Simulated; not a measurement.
# From PBE to G0W0: P (layers cut from the bulk crystal)

How far does one-shot GW move the PBE gap of P (layers cut from the bulk crystal)?

Program: an electronic-structure code. Level of theory: PBE, then G0W0 on it, plane waves, PAW. Results are calculated unless marked as measured.

### 1. Starting point

The cell holds 4 atoms: 4 P. Its edges and angles: a = 4.439 Å, b = 3.297 Å, c = 27.400 Å, α = 90.0°, β = 90.0°, γ = 90.0°. It derives from P. Vacuum lies along c.

The structure was relaxed with PBE-D3(BJ). The runs that relaxed it are not among those shown. The default PAW set here is soft_2. Its files were made with PBE. The Coulomb interaction is cut off across the vacuum.

### 2. The PBE band structure

The cheap functional maps the bands first; the places of the edges decide which points the dearer methods must see.

This step: DFT, PBE, plane waves, PAW.

The input, input.yaml:

```yaml
crystal:
  lattice:
    - [4.4390622987, 0.0, 0.0]
    - [0.0, 3.2970572555, 0.0]
    - [0.0, 0.0, 27.4]
  atoms:
    - { symbol: P, position: [0.4175124655, 0.3983795, 0.4612794121] }
    - { symbol: P, position: [0.0824875345, 0.8983795, 0.4612794121] }
    - { symbol: P, position: [0.9175124655, 0.8983795, 0.5387205879] }
    - { symbol: P, position: [0.5824875345, 0.3983795, 0.5387205879] }
  periodic: [true, true, false]
kpoints:
  mp_grid: { grid: [4, 6, 1] }
  band_path:
    path: [[0, 0, 0], [0.5, 0, 0], [0.5, 0.5, 0], [0, 0.5, 0], [0, 0, 0]]
    npoints: 10
hamiltonian:
  xc: pbe
scf:
  occupations: { method: fermi_dirac, width: 0.02 }
  n_extra_bands: 5
output:
  eigenvalues: true
  write_density: true
  write_potential: true
  elf: true
  volumetric_format: npy
```

Launch:

```console
$ dft run input.yaml --threads 2 --pin off --max-ram 92160MiB --backend cuda --events-out ev --progress --plain --runs-dir out --devices 1 --max-vram 13GiB  # rebuilt from the run's record
```

Numbers of over 12 decimals in the logs are rounded to 6 here.

The program printed:

```text
scf.n_extra_bands = 5 over 10 filled bands (N_el = 20.0): the run solves 15 bands
GPUs: using 1 of 1 available (devices: 1).
Engine: dft, x86_64-unknown-linux-gnu
Pseudopotentials: kind: paw
Pseudopotential: P, paw, valence charge 5, recommended cutoff 420 eV (normal), P.paw
Functional definition: PBE
  parameter kappa = 0.804
  parameter beta = 0.066725
  exchange = pbe_x(kappa = kappa, mu = beta*pi^2/3)
  correlation = pbe_c(beta = beta)
device memory: the entry about to start is reckoned to put 1.8 GiB on a device that reports 61.8 GiB free (of which the cap on the GPU budget leaves the run 13.0 GiB)
GPU FFT provider: cuFFT
GPU libraries: cuBLAS 13.8.2, cuFFT 12.4.0, cuSOLVER 12.3.4
Crystal: 4 atoms, lattice volume = 401.022 Å³
Basis set: ecut = 420 eV, 7891 PW (Γ)
Bands: 15, of which v1, the nominal top of the filled ones, is band 10 counted from 1 (9 counted from 0)
Symmetry: 8 space group operations
Space group: Pmna (ITA 53), of the structure as read, at distance tolerance 7.4e-5 Å
k-points: 12 of 24
Non-local potential: P, projectors of the file, l = 0: 2, l = 1: 2, l = 2: 2
PAW form: soft (Blöchl's): semilocal exchange-correlation on the pseudo side does not see the compensation charge
PAW one-centre angular grid: P, 110 points (default); XC on 64 Gauss nodes
Initial density: superposition of atomic densities (neutral atoms: chi_scale 0, normalization atom), corrected by the library's trained network
Initial wavefunctions: pseudopotential atomic-orbital guess
GPU buffer pool allocated for 138240 grid points (all kernels)
GPU transforms: local potential and band sums: pruned to the plane-wave sphere, on 30×24×192
Functional: x = pbe(κ = 0.804, μ = 0.219515), c = pbe(β = 0.066725)
SCF iter   1: F=—  HF=-3022.614362 eV  |F-HF|=—  |Δ(HF+E_count)|=         —  Δρ=1.20e-3  dr2=7.73e-3  ethr=1.77e-3  ⟨swp⟩=14.0  Hψ=1981  notcnv=0
preconditioner: auto → Resta (q_TF=auto, 1.655 Å⁻¹)  ε∞=1.8  [insulator: Δε(μ)=0.733 eV  Ē_g=9.225 eV  σ=0.020 eV  W_gap=1.00  n_scr=28 (ndim 8)  ℏωp=8.3 eV  f_vac=0.756  D(μ)=0.00/eV (n_scr^D=0)  ε∞_Penn≈1.8  vacuum switching on, ρ_ref=6.2e-3 e/Å³]
SCF iter   2: F=—  HF=-3022.613556 eV  |F-HF|=—  |Δ(HF+E_count)|=   8.06e-4  Δρ=4.94e-4  dr2=7.30e-4  ethr=3.86e-5  ⟨swp⟩=4.0  Hψ=624  notcnv=0
SCF iter   3: F=—  HF=-3022.613612 eV  |F-HF|=—  |Δ(HF+E_count)|=   5.64e-5  Δρ=2.33e-4  dr2=1.31e-4  ethr=3.65e-6  ⟨swp⟩=2.9  Hψ=360  notcnv=0
SCF iter   4: F=—  HF=-3022.613689 eV  |F-HF|=—  |Δ(HF+E_count)|=   7.70e-5  Δρ=4.82e-5  dr2=8.26e-6  ethr=6.53e-7  ⟨swp⟩=2.8  Hψ=366  notcnv=0
SCF iter   5: F=—  HF=-3022.613717 eV  |F-HF|=—  |Δ(HF+E_count)|=   2.80e-5  Δρ=1.04e-5  dr2=2.96e-7  ethr=4.13e-8  ⟨swp⟩=3.1  Hψ=386  notcnv=0
SCF iter   6: F=-3022.613717 eV  HF=-3022.613717 eV  |F-HF|=1.00e-8  |Δ(HF+E_count)|=   3.13e-7  Δρ=1.48e-6  dr2=1.52e-8  ethr=5.00e-10  ⟨swp⟩=7.2  Hψ=944  notcnv=0
SCF 1 converged in 6 iterations: F = -3022.613717 eV  dr2 = 1.52e-8
  greatest PAW one-centre occupation: 0.810 electrons in one spin orbital (limit 2), on the P atom at site 3 (counted from 0), in its partial waves of l = 0
device memory: the entry about to start is reckoned to put 3.1 GiB on a device that reports 57.8 GiB free (of which the cap on the GPU budget leaves the run 13.0 GiB)
NSCF: frozen V_eff on 41 k-points, pencils in batches of 32, up to order 68
WARN: The output density's exchange-correlation potential varies sharply where the density is thin. Do not read a vacuum level from v_tot or v_xc, or from such a field of the output density. On a cell that repeats whose density bears no net charge and no dipole along the vacuum's axis use v_es (v_loc + v_h of the components); under efield.dipole_correction with no amplitude use v_es + v_field, which holds any externa [...]
SCF converged after 6 iterations
Free energy (F): -3022.613717 eV
Harris-Foulkes:  -3022.613717 eV  (|F-HF|=1.00e-8)
Internal energy: -3022.613717 eV  (E = F + TS)
E sigma→0 (E₀):  -3022.613717 eV
Fermi energy:    -4.542745 eV
--- Per-component energies (eV) ---
  E_band       = -222.447700
  E_kinetic    = 280.171460
  E_local      = -13766.537606  (includes V_loc(G=0)·N_el)
  E_nonlocal   = 135.764520
  E_hartree    = 6699.928145
  E_xc         = -244.903425
  E_vxc        = -241.557142  (∫ρ·V_xc dr)
  E_paw        = -2277.353005  (= ΣΔE_a)
  E_vpaw       = -30.140847  (= ΣTr[D̂ρ^β])
  E_aug_tail   = 0.000013  (compensation charges beyond the density's cutoff)
  E_ewald      = 6150.316180
  E_smearing   = -0.000000  (= −TS)
  E_closure    = -0.000000  (closes the sum)
  Σ components = -3022.613717   (vs F -3022.613717, Δ=0.00e0)
--- Band table (eV; the first three rows and the last of 12) ---
  k-point 0: bands = [... 6 lower, -8.3929, -6.7819, -6.6937, -4.9103, -4.1752, -3.3683, -2.2179, -1.4739, ... 1 higher]
  k-point 1: bands = [... 6 lower, -9.3176, -7.7697, -6.6430, -5.0575, -3.8578, -2.8779, -1.0945 (-1.0945°), -0.7369, ... 1 higher]
  k-point 2: bands = [... 6 lower, -8.5110, -7.7091, -6.7835, -5.8922, -3.9358, -3.0046, -2.7301, -2.2375, ... 1 higher]
  k-point 11: bands = [... 6 lower, -9.7737, -9.7737, -6.2132, -6.2132, -2.5123, -2.5123, -0.6680, -0.6680, ... 1 higher]
  ° read free of the cell's end (the report's vacuum.weakly_bound_levels)
```

Wall time 3.4 s (1 × NVIDIA H100 80GB HBM3 (shared by 6 runs) with 2 threads of AMD EPYC 7R13 (Zen 3), shared host); peak memory 1 GiB; 3.1 s of CPU time.

Numbers from this step:

* filled bands: 10
* gap: 0.7338 eV
* valence top at: k = (0.000, 0.050, 0.000)
* conduction bottom at: Γ
* least direct gap: 0.7351 eV
* cell height: 27.4 Å
* thickness between outer atoms: 2.122 Å
* ionisation potential (top face): 4.909 eV
* electron affinity (top face): 4.175 eV

The gap is indirect, with the least direct gap 0.001 eV higher.

The electronic bands at the labelled points (eV, zero at the top of the highest nominally filled band):

| point | band 7 | band 8 | band 9 | band 10 | band 11 | band 12 | band 13 | band 14 |
| --- | --- | --- | --- | --- | --- | --- | --- | --- |
| Γ | -3.48 | -1.87 | -1.78 | 0.00 | 0.73 | 1.54 | 2.69 | 3.44 |
| halfway | -3.23 | -1.98 | -1.46 | -0.59 | 1.75 | 2.06 | 2.10 | 3.15 |
| X | -2.58 | -2.58 | -1.05 | -1.05 | 2.07 | 2.07 | 3.46 | 3.46 |
| halfway | -2.92 | -2.92 | -1.49 | -1.49 | 2.85 | 2.85 | 3.63 | 3.63 |
| S | -4.86 | -4.86 | -1.30 | -1.30 | 2.40 | 2.40 | 4.24 | 4.24 |
| halfway | -3.79 | -3.79 | -1.42 | -1.42 | 1.77 | 1.77 | 3.05 | 3.05 |
| Y | -2.74 | -2.74 | -2.03 | -2.03 | 1.28 | 1.28 | 1.94 | 1.94 |
| halfway | -4.06 | -2.97 | -1.69 | -0.47 | 1.24 | 1.44 | 3.25 | 3.60 |
| Γ | -3.48 | -1.87 | -1.78 | 0.00 | 0.73 | 1.54 | 2.69 | 3.44 |

Valence density in the ca plane at fractional y = 0.398, with atoms of P within 0.2 Å of it. It is the smooth field of the valence electrons, not physical close to the nuclei.

Ten even steps from '0' (0.00 e/Å³) to '9' (0.75 e/Å³), each cell a mean:
```
00000000000000000000000000001121100000000000
00000000000000000000000000011343210000000000
00000000000000000000000011113577420000000000
00000000000000000000001233335766741000000000
00000000000000000000012577668722862000000000
00000000000000000000015987999945962000000000
00000000000000000000026932798889841000000000
00000000000000000000015743774455320000000000
00000000000000000000013677742111100000000000
00000000000000000000001355421000000000000000
00000000000000000000000122210000000000000000
00000000000000000000000111100011000000000000
```
Columns run along c (16.0 Å, from fractional 0.14 to 0.72 of the cell), rows up along a (4.4 Å). Atoms in or near the plane, at fractional coordinates: P at (0.46, 0.42), P at (0.54, 0.58).

Electrostatic potential energy in the ca plane at fractional y = 0.398, with atoms of P within 0.2 Å of it. With pseudopotentials it is smooth inside the atoms' cores, unlike the true potential.

Ten even steps from '0' (-53 eV) to '9' (0 eV), each cell a mean:
```
99999999999999999999999999999999999999999999
99999999999999999999999999999988999999999999
99999999999999999999999999998755789999999999
99999999999999999999999998987300389999999999
99999999999999999999999865786000179999999999
99999999999999999999998400276100279999999999
99999999999999999999997100067533689999999999
99999999999999999999997200168878899999999999
99999999999999999999998632589999999999999999
99999999999999999999999877899999999999999999
99999999999999999999999999999999999999999999
99999999999999999999999999999999999999999999
```
Columns run along c (16.0 Å, from fractional 0.14 to 0.72 of the cell; values clipped at the 3rd and 97th percentile), rows up along a (4.4 Å). Atoms in or near the plane, at fractional coordinates: P at (0.46, 0.42), P at (0.54, 0.58).

### 3. The quasiparticle correction

G0W0 replaces the xc potential by the self-energy, built once from these orbitals. Only a window of levels is corrected, while the sums run over the empty bands that the input names.

This step: G0W0 on PBE, plane waves, PAW.

input.yaml, the sections that differ from step 2:

```yaml
kpoints:
  mp_grid: { grid: [6, 8, 1] }
scf:
  occupations: { method: fixed }
  convergence: { dr2_threshold: 1.0e-10 }
gw:
  n_empty_bands: 651
  ecut_chi: 80.0
  qp_bands: [v2, c2]
  qp_kpoints: band_edges
  screening: { model: contour_deformation }
# crystal, hamiltonian: as in step 2
# output: removed
```

The program printed:

```text
GPUs: using 1 of 1 available (devices: 1).
[...]
GPU FFT provider: cuFFT
GPU libraries: cuBLAS 13.8.2, cuFFT 12.4.0, cuSOLVER 12.3.4
Crystal: 4 atoms, lattice volume = 401.022 Å³
Basis set: ecut = 420 eV, 7891 PW (Γ)
Bands: 14, of which v1, the nominal top of the filled ones, is band 10 counted from 1 (9 counted from 0)
Symmetry: 8 space group operations
[...]
k-points: 20 of 48
[...]
GPU buffer pool allocated for 138240 grid points (all kernels)
[...]
SCF iter   1: F=—  HF=-3022.630626 eV  |F-HF|=—  |Δ(HF+E_count)|=         —  Δρ=1.19e-3  dr2=6.68e-3  ethr=1.77e-3  ⟨swp⟩=7.2  Hψ=2110  notcnv=0  defer=36
[...]
SCF iter   7: F=-3022.630098 eV  HF=-3022.630098 eV  |F-HF|=2.18e-11  |Δ(HF+E_count)|=  4.52e-10  Δρ=8.30e-8  dr2=2.18e-11  ethr=1.00e-12  ⟨swp⟩=9.2  Hψ=2187  notcnv=0
SCF 1 converged in 7 iterations: F = -3022.630098 eV  dr2 = 2.18e-11
[...]
NSCF: frozen V_eff on 20 k-points, pencils in batches of 32, up to order 56
the band table was solved once the SCF had ended and its energy, with any forces and stress, was formed, with the checks that follow a solve (2574 applications of the Hamiltonian). They found nothing against the state; the energy, forces and stress were not computed again (output.eigenvalues in the input reference)
[...]
NSCF: frozen V_eff on 20 k-points
G₀W₀ screening: q 1/20
[... further progress lines ...]
SCF converged after 7 iterations
Free energy (F): -3022.630098 eV
[...]
Internal energy: -3022.630098 eV  (E = F + TS)
E sigma→0 (E₀):  -3022.630098 eV
Fermi energy:    -4.918369 eV
[...]
--- Band table (eV; the first three rows and the last of 20) ---
  k-point 0: bands = [... 6 lower, -8.4002, -6.7892, -6.7007, -4.9184, -4.1815, -3.3745, -2.2238, -1.4822]
  k-point 1: bands = [... 6 lower, -9.2633, -7.5174, -6.7013, -4.9758, -4.0022, -2.4096, -1.9643, -1.0103]
  k-point 2: bands = [... 6 lower, -8.9728, -7.8885, -6.6109, -5.3909, -3.6754, -3.4787, -1.6630, -1.3123]
  k-point 19: bands = [... 6 lower, -9.7816, -9.7816, -6.2211, -6.2211, -2.5188, -2.5188, -0.6759, -0.6759]
--- G₀W₀: contour deformation, 7 samples at zero and on the imaginary axis and 1 off it, 48 q-points, 651 empty bands' worth ---
  eigenvalues of the whole cell's RPA ε∞ on this k-mesh (on a slab, of 1 + 4πα/V) = 1.1592, 3.1939, 6.1207; static W/v taken at q = 0 is 0.448537
  bands read: the sum over 661 bands ends inside a degenerate multiplet in 8 slots, whose members it reads at an even weight; the widest, k=4: bands 661 to 662 (counted from 1) at 1/2 each
  gw.qp_kpoints: band_edges: 10 of 20 stored k-points solved, in 1 pass; an edge of the gap read off the rows below is read off those points alone
    valence top: of the k-points left out ik 11 came nearest to being solved in a further pass, in band 10 (counted from 1, as in the quasiparticle table): it holds the edge there only if its correction is more favourable than any solved in that band by at least 0.654 eV; those differ by 0.084 eV
    conduction bottom: of the k-points left out ik 4 came nearest to being solved in a further pass, in band 11 (counted from 1, as in the quasiparticle table): it holds the edge there only if its correction is more favourable than any solved in that band by at least 0.516 eV; those differ by 0.200 eV
    ik  band        ε_KS         Σx   Σc(E_QP)       V_xc       Z   E_QP_lin       E_QP  E_QP is
     0     9     -6.7007   -16.9149     1.5222   -15.0191  0.6868    -7.0917    -7.0744  root
     0    10     -4.9184   -15.1080     0.9508   -13.7560  0.6872    -5.3403    -5.3195  root
     0    11     -4.1815    -7.7240    -3.1923   -11.2889  0.7017    -3.7919    -3.8089  root
     0    12     -3.3745    -7.9105    -3.9952   -12.3670  0.7003    -2.8823    -2.9132  root
     1     9     -6.7013   -14.8508     1.9096   -12.4413  0.6611    -7.2449    -7.2011  root
     1    10     -4.9758   -15.4889     1.0530   -14.0346  0.6852    -5.3980    -5.3771  root
     1    11     -4.0022    -7.6784    -3.2887   -11.3508  0.7007    -3.6005    -3.6185  root
     1    12     -2.4096    -8.6795    -4.2604   -13.4431  0.6772    -1.8642    -1.9063  root
     2     9     -6.6109   -15.2879     1.8680   -12.9286  0.6663    -7.1414    -7.1021  root
     2    10     -5.3909   -15.6299     1.2361   -13.9821  0.6807    -5.8246    -5.8026  root
     2    11     -3.6754    -8.1736    -3.6948   -12.3000  0.6990    -3.2185    -3.2439  root
     2    12     -3.4787    -7.6077    -3.5636   -11.5842  0.6961    -3.0434    -3.0659  root
     3     9     -6.9357   -15.3726     1.8418   -13.0710  0.6585    -7.4280    -7.3954  root
     3    10     -6.1939   -15.4675     1.5396   -13.4958  0.6691    -6.6522    -6.6259  root
     3    11     -3.8492    -7.9151    -3.4166   -11.6997  0.7027    -3.4648    -3.4812  root
     3    12     -3.1604    -7.2445    -3.9329   -11.5962  0.6992    -2.7173    -2.7417  root
     5     9     -6.0635   -15.3154     1.5466   -13.3103  0.6727    -6.5542    -6.5219  root
     5    10     -5.7933   -14.7338     1.1641   -13.1749  0.6731    -6.2089    -6.1881  root
     5    11     -3.4351    -7.8420    -3.2357   -11.4198  0.6944    -3.0787    -3.0930  root
     5    12     -3.2425    -7.7059    -4.0739   -12.2470  0.7003    -2.7430    -2.7753  root
     9     9     -6.4743   -15.5582     1.7726   -13.3181  0.6661    -6.9747    -6.9419  root
     9    10     -6.4743   -15.5582     1.7726   -13.3181  0.6661    -6.9747    -6.9419  root
     9    11     -3.6519    -7.6338    -3.7243   -11.7696  0.7017    -3.2179    -3.2403  root
     9    12     -3.6519    -7.6338    -3.7243   -11.7696  0.7017    -3.2179    -3.2403  root
    10     9     -6.9323   -15.3346     1.9779   -12.9362  0.6389    -7.3837    -7.3527  root
    10    10     -5.1938   -15.8192     1.1711   -14.2357  0.6882    -5.6280    -5.6062  root
    10    11     -3.0206    -9.3786    -4.0875   -14.0085  0.6964    -2.4267    -2.4782  root
    10    12     -3.0021    -7.9882    -3.9506   -12.3997  0.6949    -2.5093    -2.5411  root
    13     9     -6.8316   -15.1463     1.9652   -12.7000  0.6566    -7.3516    -7.3128  root
    13    10     -6.0307   -15.5428     1.6348   -13.4445  0.6724    -6.5257    -6.4943  root
    13    11     -3.0660    -7.9334    -3.8482   -12.2144  0.6943    -2.6063    -2.6332  root
    13    12     -2.2942    -7.4094    -4.0917   -11.9446  0.6842    -1.8203    -1.8506  root
    16     9     -5.8258   -15.9440     1.4055   -14.1217  0.6817    -6.2663    -6.2426  root
    16    10     -5.8258   -15.9440     1.4055   -14.1217  0.6817    -6.2663    -6.2426  root
    16    11     -2.2032    -8.7587    -4.3328   -13.6201  0.6794    -1.6270    -1.6745  root
    16    12     -2.2032    -8.7587    -4.3328   -13.6201  0.6794    -1.6270    -1.6745  root
    19     9     -6.2211   -15.4961     1.7706   -13.2469  0.6681    -6.7348    -6.6998  root
    19    10     -6.2211   -15.4961     1.7706   -13.2469  0.6681    -6.7348    -6.6998  root
    19    11     -2.5188    -7.4340    -3.9816   -11.8589  0.6893    -2.0468    -2.0755  root
    19    12     -2.5188    -7.4340    -3.9816   -11.8589  0.6893    -2.0468    -2.0755  root
```

Run time: 47 s. Hardware: 1 × NVIDIA H100 80GB HBM3 (shared by 6 runs) with 2 threads; peak memory 4.1 GiB.

Numbers from this step:

* bands summed: 661
* plane waves in the screening matrix: 653
* q-points in the mesh: 48
* G0W0 gap on the mesh: 1.511 eV
* k of the valence top: 0, 0, 0
* k of the conduction bottom: 0, 0, 0
* starting gap on the mesh: 0.7369 eV
* Z at the valence top: 0.6872
* Z at the conduction bottom: 0.7017
* least direct G0W0 gap on the computed points: 1.511 eV

The gap on the mesh goes from 0.74 eV to 1.51 eV, a correction of +0.77 eV. Between the two edge states, bare exchange in place of the xc potential would open the gap by 4.92 eV, and correlation takes back 4.14 eV.

Limits: finite bands, cutoff and mesh; coarse mesh for a sheet. v1 is the top filled band, c1 the lowest empty one. The levels before and after the correction (eV, zero at the valence-band top of each column):

|  | conduction bottom | valence top |
| --- | --- | --- |
| Kohn-Sham | 0.74 | 0.00 |
| G0W0 | 1.51 | 0.00 |

|  | level | occupation | energy (eV) |
| --- | --- | --- | --- |
| Kohn-Sham | Γ v2 | 2 | -1.782 |
| Kohn-Sham | Γ v1 | 2 | 0.000 |
| Kohn-Sham | Γ c1 | 0 | 0.737 |
| Kohn-Sham | Γ c2 | 0 | 1.544 |
| G0W0 | Γ v2 | 2 | -1.755 |
| G0W0 | Γ v1 | 2 | 0.000 |
| G0W0 | Γ c1 | 0 | 1.511 |
| G0W0 | Γ c2 | 0 | 2.406 |

How the two edges are built up, in eV (the quasiparticle level is the starting level plus Σx plus Σc less Vxc):

| run | edge | start | Σx | Σc | Vxc | Z | QP |
| --- | --- | --- | --- | --- | --- | --- | --- |
| G0W0 | valence top | -4.92 | -15.11 | 0.95 | -13.76 | 0.69 | -5.32 |
| G0W0 | conduction bottom | -4.18 | -7.72 | -3.19 | -11.29 | 0.70 | -3.81 |

### 4. Outcome

```
PBE gap              : 0.73 eV, indirect (only 1 meV under the direct gap)
G0W0 gap on the mesh : 1.51 eV, from k = Γ to k = Γ
GW settings          : 6×8×1 mesh, 651 empty bands, screening to 80 eV
known limits         : not at the basis limit; coarse mesh for a sheet
```

G0W0 changes the gap by +0.77 eV, from 0.74 eV to 1.51 eV on the mesh: the valence edge shifts by −0.40 eV and the conduction edge by +0.37 eV on the run's own scale; in a sheet such absolute shifts are far from their band limit. Z is 0.69 and 0.70 at the edges. The GW step took 47 s, about 14 times the 3.4 s of the PBE step. Bands and cutoff are finite, so the gap is not at the basis limit. The miss can reach some tenths of an eV and take either sign; the mesh is an error of its own. The mesh in the plane is coarse for a sheet; gap and any exciton binding can still move on denser ones.

[Paths, hosts, dates, memory and timing lines, banners, echoed tables and standing remarks are left out of the program output.]

[Logs are printed without paths, hosts, clocks, repeated set-up lines and the standing remarks that a program may print on its own settings, such as how far it seeks lower states.]

[Runs of the session that timed out or met a known fault of the program may be left out.]

[Cells called generated may have been cut or substituted from an entry of the Crystallography Open Database or the Materials Project.]

[Hosts, paths, dates, database ids (printed as entryN), source tags and the programs' standing remarks are cut or masked in the printed files.]
